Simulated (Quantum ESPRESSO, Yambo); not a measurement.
# A GW chain in Yambo: SnS (Pnma), part 2 of 3

How does a plane-wave GW calculation on SnS (Pnma) run from the first input to the gap?

Quantum ESPRESSO 7.5 and Yambo 5.3.0; PBE and many-body steps on it, plane waves. Known limits of the many-body steps: not at the basis limit; no spin-orbit coupling; coarse k mesh.

So far. Step 2 (Ground state): The gap is indirect, with the least direct gap 0.14 eV higher.

## Step 3: Bands along the symmetry lines

Level of this step: DFT, PBE, plane waves, norm-conserving pseudopotentials (Quantum ESPRESSO).

The cheap functional maps the bands first; the places of the edges decide which points the dearer methods must see.

Contents of pw.in:

```
&control
  calculation = 'bands'
  prefix = 'x'
  outdir = 'o'
  pseudo_dir = 'pseudo'
/
&system
  ibrav = 0
  nat = 8
  ntyp = 2
  ecutwfc = 84.0
  nbnd = 62
  force_symmorphic = .true.
/
&electrons
  conv_thr = 1e-9
  electron_maxstep = 80
  diago_full_acc = .true.
  diago_thr_init = 5e-6
/
ATOMIC_SPECIES
  Sn 118.71 Sn.upf
  S 32.06 S.upf
CELL_PARAMETERS angstrom
  11.2000000000 0.0000000000 0.0000000000
  0.0000000000 3.9870000000 0.0000000000
  0.0000000000 0.0000000000 4.3340000000
ATOMIC_POSITIONS crystal
  Sn 0.1194000000 0.2500000000 0.1198000000
  Sn 0.3806000000 0.7500000000 0.6198000000
  Sn 0.6194000000 0.2500000000 0.3802000000
  Sn 0.8806000000 0.7500000000 0.8802000000
  S 0.8508000000 0.2500000000 0.4793000000
  S 0.6492000000 0.7500000000 0.9793000000
  S 0.3508000000 0.2500000000 0.0207000000
  S 0.1492000000 0.7500000000 0.5207000000
K_POINTS crystal
  100
  0.00000000 0.00000000 0.00000000 1
  0.06250000 0.00000000 0.00000000 1
  0.12500000 0.00000000 0.00000000 1
  0.18750000 0.00000000 0.00000000 1
  0.25000000 0.00000000 0.00000000 1
  0.31250000 0.00000000 0.00000000 1
  0.37500000 0.00000000 0.00000000 1
  0.43750000 0.00000000 0.00000000 1
  0.50000000 0.00000000 0.00000000 1
  0.50000000 0.06250000 0.00000000 1
  0.50000000 0.12500000 0.00000000 1
  0.50000000 0.18750000 0.00000000 1
  0.50000000 0.25000000 0.00000000 1
  0.50000000 0.31250000 0.00000000 1
  0.50000000 0.37500000 0.00000000 1
  0.50000000 0.43750000 0.00000000 1
  0.50000000 0.50000000 0.00000000 1
  0.43750000 0.50000000 0.00000000 1
  0.37500000 0.50000000 0.00000000 1
  0.31250000 0.50000000 0.00000000 1
  0.25000000 0.50000000 0.00000000 1
  0.18750000 0.50000000 0.00000000 1
  0.12500000 0.50000000 0.00000000 1
  0.06250000 0.50000000 0.00000000 1
  0.00000000 0.50000000 0.00000000 1
  0.00000000 0.43750000 0.00000000 1
  0.00000000 0.37500000 0.00000000 1
  0.00000000 0.31250000 0.00000000 1
  0.00000000 0.25000000 0.00000000 1
  0.00000000 0.18750000 0.00000000 1
  0.00000000 0.12500000 0.00000000 1
  0.00000000 0.06250000 0.00000000 1
  0.00000000 0.00000000 0.00000000 1
  0.00000000 0.00000000 0.06250000 1
  0.00000000 0.00000000 0.12500000 1
  0.00000000 0.00000000 0.18750000 1
  0.00000000 0.00000000 0.25000000 1
  0.00000000 0.00000000 0.31250000 1
  0.00000000 0.00000000 0.37500000 1
  0.00000000 0.00000000 0.43750000 1
  0.00000000 0.00000000 0.50000000 1
  0.06250000 0.00000000 0.50000000 1
  0.12500000 0.00000000 0.50000000 1
  0.18750000 0.00000000 0.50000000 1
  0.25000000 0.00000000 0.50000000 1
  0.31250000 0.00000000 0.50000000 1
  0.37500000 0.00000000 0.50000000 1
  0.43750000 0.00000000 0.50000000 1
  0.50000000 0.00000000 0.50000000 1
  0.50000000 0.06250000 0.50000000 1
  0.50000000 0.12500000 0.50000000 1
  0.50000000 0.18750000 0.50000000 1
  0.50000000 0.25000000 0.50000000 1
  0.50000000 0.31250000 0.50000000 1
  0.50000000 0.37500000 0.50000000 1
  0.50000000 0.43750000 0.50000000 1
  0.50000000 0.50000000 0.50000000 1
  0.43750000 0.50000000 0.50000000 1
  0.37500000 0.50000000 0.50000000 1
  0.31250000 0.50000000 0.50000000 1
  0.25000000 0.50000000 0.50000000 1
  0.18750000 0.50000000 0.50000000 1
  0.12500000 0.50000000 0.50000000 1
  0.06250000 0.50000000 0.50000000 1
  0.00000000 0.50000000 0.50000000 1
  0.00000000 0.43750000 0.50000000 1
  0.00000000 0.37500000 0.50000000 1
  0.00000000 0.31250000 0.50000000 1
  0.00000000 0.25000000 0.50000000 1
  0.00000000 0.18750000 0.50000000 1
  0.00000000 0.12500000 0.50000000 1
  0.00000000 0.06250000 0.50000000 1
  0.00000000 0.00000000 0.50000000 1
  0.50000000 0.00000000 0.00000000 1
  0.50000000 0.00000000 0.06250000 1
  0.50000000 0.00000000 0.12500000 1
  0.50000000 0.00000000 0.18750000 1
  0.50000000 0.00000000 0.25000000 1
  0.50000000 0.00000000 0.31250000 1
  0.50000000 0.00000000 0.37500000 1
  0.50000000 0.00000000 0.43750000 1
  0.50000000 0.00000000 0.50000000 1
  0.00000000 0.50000000 0.00000000 1
  0.00000000 0.50000000 0.06250000 1
  0.00000000 0.50000000 0.12500000 1
  0.00000000 0.50000000 0.18750000 1
  0.00000000 0.50000000 0.25000000 1
  0.00000000 0.50000000 0.31250000 1
  0.00000000 0.50000000 0.37500000 1
  0.00000000 0.50000000 0.43750000 1
  0.00000000 0.50000000 0.50000000 1
  0.50000000 0.50000000 0.00000000 1
  0.50000000 0.50000000 0.06250000 1
  0.50000000 0.50000000 0.12500000 1
  0.50000000 0.50000000 0.18750000 1
  0.50000000 0.50000000 0.25000000 1
  0.50000000 0.50000000 0.31250000 1
  0.50000000 0.50000000 0.37500000 1
  0.50000000 0.50000000 0.43750000 1
  0.50000000 0.50000000 0.50000000 1
```

The run is started by

```sh
$ OMP_NUM_THREADS=1 mpirun -n 8 pw.x -nk 8 -in pw.in > pw.out
```

Log:

```text
[banner, memory and clock lines left out]
Program PWSCF v.7.5 starts

     Atomic positions and unit cell read from directory:
     o/x.save/

     Message from routine setup:
     using ibrav=0 with symmetry is DISCOURAGED, use correct ibrav instead

     G-vector sticks info

     bravais-lattice index     =            0
     lattice parameter (alat)  =      21.1649  a.u.
     unit-cell volume          =    1306.0198 (a.u.)^3
     number of atoms/cell      =            8
     number of atomic types    =            2
     number of electrons       =       112.00
     number of Kohn-Sham states=           62
     kinetic-energy cutoff     =      84.0000  Ry
     charge density cutoff     =     336.0000  Ry
     Exchange-correlation= PBE
                           (   1   4   3   4   0   0   0)

     celldm(1)=  21.164933  celldm(2)=   0.000000  celldm(3)=   0.000000
     celldm(4)=   0.000000  celldm(5)=   0.000000  celldm(6)=   0.000000

     crystal axes: (cart. coord. in units of alat)
               a(1) = (   1.000000   0.000000   0.000000 )
               a(2) = (   0.000000   0.355982   0.000000 )
               a(3) = (   0.000000   0.000000   0.386964 )

     reciprocal axes: (cart. coord. in units 2 pi/alat)
               b(1) = (  1.000000  0.000000  0.000000 )
               b(2) = (  0.000000  2.809130  0.000000 )
               b(3) = (  0.000000  0.000000  2.584218 )
     Pseudo is Norm-conserving + core correction, Zval = 22.0
     Generated using ONCVPSP code by D. R. Hamann
     Using radial grid of 1628 points,  6 beta functions with:
     Pseudo is Norm-conserving + core correction, Zval =  6.0
     Generated using ONCVPSP code by D. R. Hamann
     Using radial grid of 1146 points,  6 beta functions with:
     Sn               22.00   118.71000     Sn( 1.00)
     S                 6.00    32.06000     S ( 1.00)

      2 Sym. Ops., with inversion, found

   Cartesian axes

     site n.     atom                  positions (alat units)
         1        Sn     tau(   1) = (   0.1194000   0.0889955   0.0463583  )
         2        Sn     tau(   2) = (   0.3806000   0.2669866   0.2398405  )
         3        Sn     tau(   3) = (   0.6194000   0.0889955   0.1471238  )
         4        Sn     tau(   4) = (   0.8806000   0.2669866   0.3406060  )
         5        S      tau(   5) = (   0.8508000   0.0889955   0.1854720  )
         6        S      tau(   6) = (   0.6492000   0.2669866   0.3789541  )
         7        S      tau(   7) = (   0.3508000   0.0889955   0.0080102  )
         8        S      tau(   8) = (   0.1492000   0.2669866   0.2014923  )

     number of k points=   100

     Number of k-points >= 100: set verbosity='high' to print them.

     Dense  grid:   135803 G-vectors     FFT dimensions: ( 125,  45,  48)

     The potential is recalculated from file :
     o/x.save/charge-density

     Starting wfcs are   68 randomized atomic wfcs

     Band Structure Calculation

     End of band structure calculation

     Number of k-points >= 100: set verbosity='high' to print the bands.

     XML data file, pseudopotentials, collected wavefunctions
```

It took 64 s on 8 MPI ranks of Arm Neoverse V2, shared host; peak memory 1.7 GiB.

Numbers from this step:

```yaml
gap: 0.7730 eV
k_of_the_valence_top: 0, 0, 0.4375
k_of_the_conduction_bottom: 0, 0.3125, 0
least_direct_gap: 0.9109 eV
```

The gap is 0.773 eV, −0.071 eV from the run before at this level.

Electronic bands along the path, in eV, zero at the top of the highest filled band:

| point | band 53 | band 54 | band 55 | band 56 | band 57 | band 58 | band 59 | band 60 |
| --- | --- | --- | --- | --- | --- | --- | --- | --- |
| Γ | -1.93 | -1.21 | -0.82 | -0.55 | 0.92 | 2.91 | 2.96 | 3.02 |
| halfway | -1.99 | -1.75 | -0.75 | -0.57 | 1.61 | 2.72 | 2.79 | 3.13 |
| X | -2.14 | -2.14 | -0.64 | -0.64 | 2.63 | 2.63 | 2.69 | 2.69 |
| halfway | -1.67 | -1.67 | -0.55 | -0.55 | 1.78 | 1.78 | 2.73 | 2.73 |
| S | -1.11 | -1.11 | -1.11 | -1.11 | 1.63 | 1.63 | 1.63 | 1.63 |
| halfway | -1.10 | -1.10 | -1.01 | -1.01 | 1.38 | 1.38 | 1.72 | 1.72 |
| Y | -1.04 | -1.04 | -0.95 | -0.95 | 1.25 | 1.25 | 1.65 | 1.65 |
| halfway | -1.75 | -0.86 | -0.80 | -0.26 | 1.15 | 1.41 | 2.53 | 2.63 |
| Γ | -1.93 | -1.21 | -0.82 | -0.55 | 0.92 | 2.91 | 2.96 | 3.02 |
| halfway | -1.37 | -1.17 | -0.59 | -0.30 | 1.38 | 1.48 | 2.47 | 2.59 |
| Z | -0.99 | -0.99 | -0.11 | -0.11 | 1.49 | 1.49 | 1.97 | 1.97 |
| halfway | -0.87 | -0.87 | -0.08 | -0.08 | 1.44 | 1.44 | 1.98 | 1.98 |
| U | -0.79 | -0.79 | -0.07 | -0.07 | 1.44 | 1.44 | 1.92 | 1.92 |
| halfway | -1.73 | -1.73 | -1.29 | -1.29 | 2.48 | 2.48 | 3.16 | 3.16 |
| R | -1.68 | -1.68 | -1.68 | -1.68 | 2.63 | 2.63 | 2.63 | 2.63 |
| halfway | -2.13 | -2.13 | -1.48 | -1.48 | 2.66 | 2.66 | 2.84 | 2.84 |
| T | -2.42 | -2.42 | -1.48 | -1.48 | 2.79 | 2.79 | 2.97 | 2.97 |
| halfway | -1.59 | -1.59 | -0.94 | -0.94 | 1.63 | 1.63 | 3.14 | 3.14 |
| Z | -0.99 | -0.99 | -0.11 | -0.11 | 1.49 | 1.49 | 1.97 | 1.97 |
| jump to X | -2.14 | -2.14 | -0.64 | -0.64 | 2.63 | 2.63 | 2.69 | 2.69 |
| halfway | -1.19 | -1.19 | -0.76 | -0.76 | 2.02 | 2.02 | 2.83 | 2.83 |
| U | -0.79 | -0.79 | -0.07 | -0.07 | 1.44 | 1.44 | 1.92 | 1.92 |
| jump to Y | -1.04 | -1.04 | -0.95 | -0.95 | 1.25 | 1.25 | 1.65 | 1.65 |
| halfway | -2.23 | -2.23 | -0.95 | -0.95 | 1.42 | 1.42 | 2.92 | 2.92 |
| T | -2.42 | -2.42 | -1.48 | -1.48 | 2.79 | 2.79 | 2.97 | 2.97 |
| jump to S | -1.11 | -1.11 | -1.11 | -1.11 | 1.63 | 1.63 | 1.63 | 1.63 |

## Step 4: Empty states on the mesh, 1×4×4 mesh, 188 bands

The sums over transitions need many empty states on a uniform mesh; this step solves for them.

Contents of pw.in:

```
&control
  calculation = 'nscf'
  prefix = 'x'
  outdir = 'o'
  pseudo_dir = 'pseudo'
/
&system
  ibrav = 0
  nat = 8
  ntyp = 2
  ecutwfc = 84.0
  nbnd = 188
  force_symmorphic = .true.
/
&electrons
  conv_thr = 1e-9
  electron_maxstep = 80
  diago_full_acc = .true.
  diago_thr_init = 5e-6
/
ATOMIC_SPECIES
  Sn 118.71 Sn.upf
  S 32.06 S.upf
CELL_PARAMETERS angstrom
  11.2000000000 0.0000000000 0.0000000000
  0.0000000000 3.9870000000 0.0000000000
  0.0000000000 0.0000000000 4.3340000000
ATOMIC_POSITIONS crystal
  Sn 0.1194000000 0.2500000000 0.1198000000
  Sn 0.3806000000 0.7500000000 0.6198000000
  Sn 0.6194000000 0.2500000000 0.3802000000
  Sn 0.8806000000 0.7500000000 0.8802000000
  S 0.8508000000 0.2500000000 0.4793000000
  S 0.6492000000 0.7500000000 0.9793000000
  S 0.3508000000 0.2500000000 0.0207000000
  S 0.1492000000 0.7500000000 0.5207000000
K_POINTS automatic
  1 4 4 0 0 0
```

The run is started by

```sh
$ OMP_NUM_THREADS=1 mpirun -n 8 pw.x -nk 4 -in pw.in > pw.out
```

Log:

```text
[banner, memory and clock lines left out]
Program PWSCF v.7.5 starts

     Atomic positions and unit cell read from directory:
     o/x.save/

     Message from routine setup:
     using ibrav=0 with symmetry is DISCOURAGED, use correct ibrav instead

     bravais-lattice index     =            0
     lattice parameter (alat)  =      21.1649  a.u.
     unit-cell volume          =    1306.0198 (a.u.)^3
     number of atoms/cell      =            8
     number of atomic types    =            2
     number of electrons       =       112.00
     number of Kohn-Sham states=          188
     kinetic-energy cutoff     =      84.0000  Ry
     charge density cutoff     =     336.0000  Ry
     Exchange-correlation= PBE
                           (   1   4   3   4   0   0   0)

     celldm(1)=  21.164933  celldm(2)=   0.000000  celldm(3)=   0.000000
     celldm(4)=   0.000000  celldm(5)=   0.000000  celldm(6)=   0.000000

     crystal axes: (cart. coord. in units of alat)
               a(1) = (   1.000000   0.000000   0.000000 )
               a(2) = (   0.000000   0.355982   0.000000 )
               a(3) = (   0.000000   0.000000   0.386964 )

     reciprocal axes: (cart. coord. in units 2 pi/alat)
               b(1) = (  1.000000  0.000000  0.000000 )
               b(2) = (  0.000000  2.809130  0.000000 )
               b(3) = (  0.000000  0.000000  2.584218 )
     Pseudo is Norm-conserving + core correction, Zval = 22.0
     Generated using ONCVPSP code by D. R. Hamann
     Using radial grid of 1628 points,  6 beta functions with:
     Pseudo is Norm-conserving + core correction, Zval =  6.0
     Generated using ONCVPSP code by D. R. Hamann
     Using radial grid of 1146 points,  6 beta functions with:
     Sn               22.00   118.71000     Sn( 1.00)
     S                 6.00    32.06000     S ( 1.00)

      2 Sym. Ops., with inversion, found

   Cartesian axes

     site n.     atom                  positions (alat units)
         1        Sn     tau(   1) = (   0.1194000   0.0889955   0.0463583  )
         2        Sn     tau(   2) = (   0.3806000   0.2669866   0.2398405  )
         3        Sn     tau(   3) = (   0.6194000   0.0889955   0.1471238  )
         4        Sn     tau(   4) = (   0.8806000   0.2669866   0.3406060  )
         5        S      tau(   5) = (   0.8508000   0.0889955   0.1854720  )
         6        S      tau(   6) = (   0.6492000   0.2669866   0.3789541  )
         7        S      tau(   7) = (   0.3508000   0.0889955   0.0080102  )
         8        S      tau(   8) = (   0.1492000   0.2669866   0.2014923  )

     number of k points=    10
                       cart. coord. in units 2pi/alat
        k(    1) = (   0.0000000   0.0000000   0.0000000), wk =   0.1250000
        k(    2) = (   0.0000000   0.0000000   0.6460545), wk =   0.2500000
        k(    3) = (   0.0000000   0.0000000  -1.2921089), wk =   0.1250000
[...]
k(    9) = (   0.0000000  -1.4045648  -1.2921089), wk =   0.1250000
        k(   10) = (   0.0000000   0.7022824  -0.6460545), wk =   0.2500000

     Dense  grid:   135803 G-vectors     FFT dimensions: ( 125,  45,  48)

     The potential is recalculated from file :
     o/x.save/charge-density

     Starting wfcs are   68 randomized atomic wfcs +  120 random wfcs

     Band Structure Calculation

     End of band structure calculation

          k = 0.0000 0.0000 0.0000 ( 16887 PWs)   bands (ev):

  -119.7614-119.7613-119.7613-119.7613 -75.5545 -75.5545 -75.5545 -75.5545
   -75.5468 -75.5467 -75.5465 -75.5465 -75.5034 -75.5034 -75.5030 -75.5029
   -11.7683 -11.7498 -11.7461 -11.7379 -11.7341 -11.7285 -11.7280 -11.7244
   -11.7233 -11.7216 -11.7202 -11.7098 -11.7051 -11.7011 -11.6797 -11.6794
[...]
[... 12 further rows ...]
[...]
46.1295  46.2669  46.7551  46.7956

          k = 0.0000 0.0000 0.6461 ( 16930 PWs)   bands (ev):

  -119.7614-119.7614-119.7613-119.7613 -75.5546 -75.5546 -75.5545 -75.5545
[...]
[... 12 further rows ...]
[...]
46.7122  46.7845  47.3010  47.3320

          k = 0.0000 0.0000-1.2921 ( 16968 PWs)   bands (ev):

  -119.7614-119.7614-119.7613-119.7613 -75.5546 -75.5546 -75.5545 -75.5545
[...]
17.8838  17.8838  18.8917  18.8917  19.4292  19.4292  19.9251  19.9251
     [... 12 further rows ...]
    45.0177  45.0177  45.1687  45.1687  46.1619  46.1619  46.6551  46.6552
    46.7278  46.7279  47.4333  47.4343

          k = 0.0000 0.7023 0.0000 ( 16956 PWs)   bands (ev):

     [... further k-points ...]

     highest occupied, lowest unoccupied level (ev):     9.4552   10.4837

     XML data file, pseudopotentials, collected wavefunctions
```

Run time: 49 s. Hardware: 8 MPI ranks; peak memory 1.7 GiB.

This step gave:

```
gap                                                           : 1.029 eV
k of the valence top                                          : 0, 0, -0.5
k of the conduction bottom                                    : 0, 0, 0
least direct gap                                              : 1.418 eV
k points computed                                             : 10
lowest point of the top converged band, above the valence top : 37.01 eV
```

On this mesh the gap is 1.029 eV. The earlier step found 0.844 eV, so this mesh misses an edge.

(Continued in part 3 of 3.)

[Paths, hosts, dates, memory and timing lines, banners, echoed tables and standing remarks are left out of the program output.]

[Logs are printed without paths, hosts, clocks, repeated set-up lines and the standing remarks that a program may print on its own settings, such as how far it seeks lower states.]

[Runs of the session that timed out or met a known fault of the program may be left out.]

[Hosts, paths, dates, database ids (printed as entryN), source tags and the programs' standing remarks are cut or masked in the printed files.]
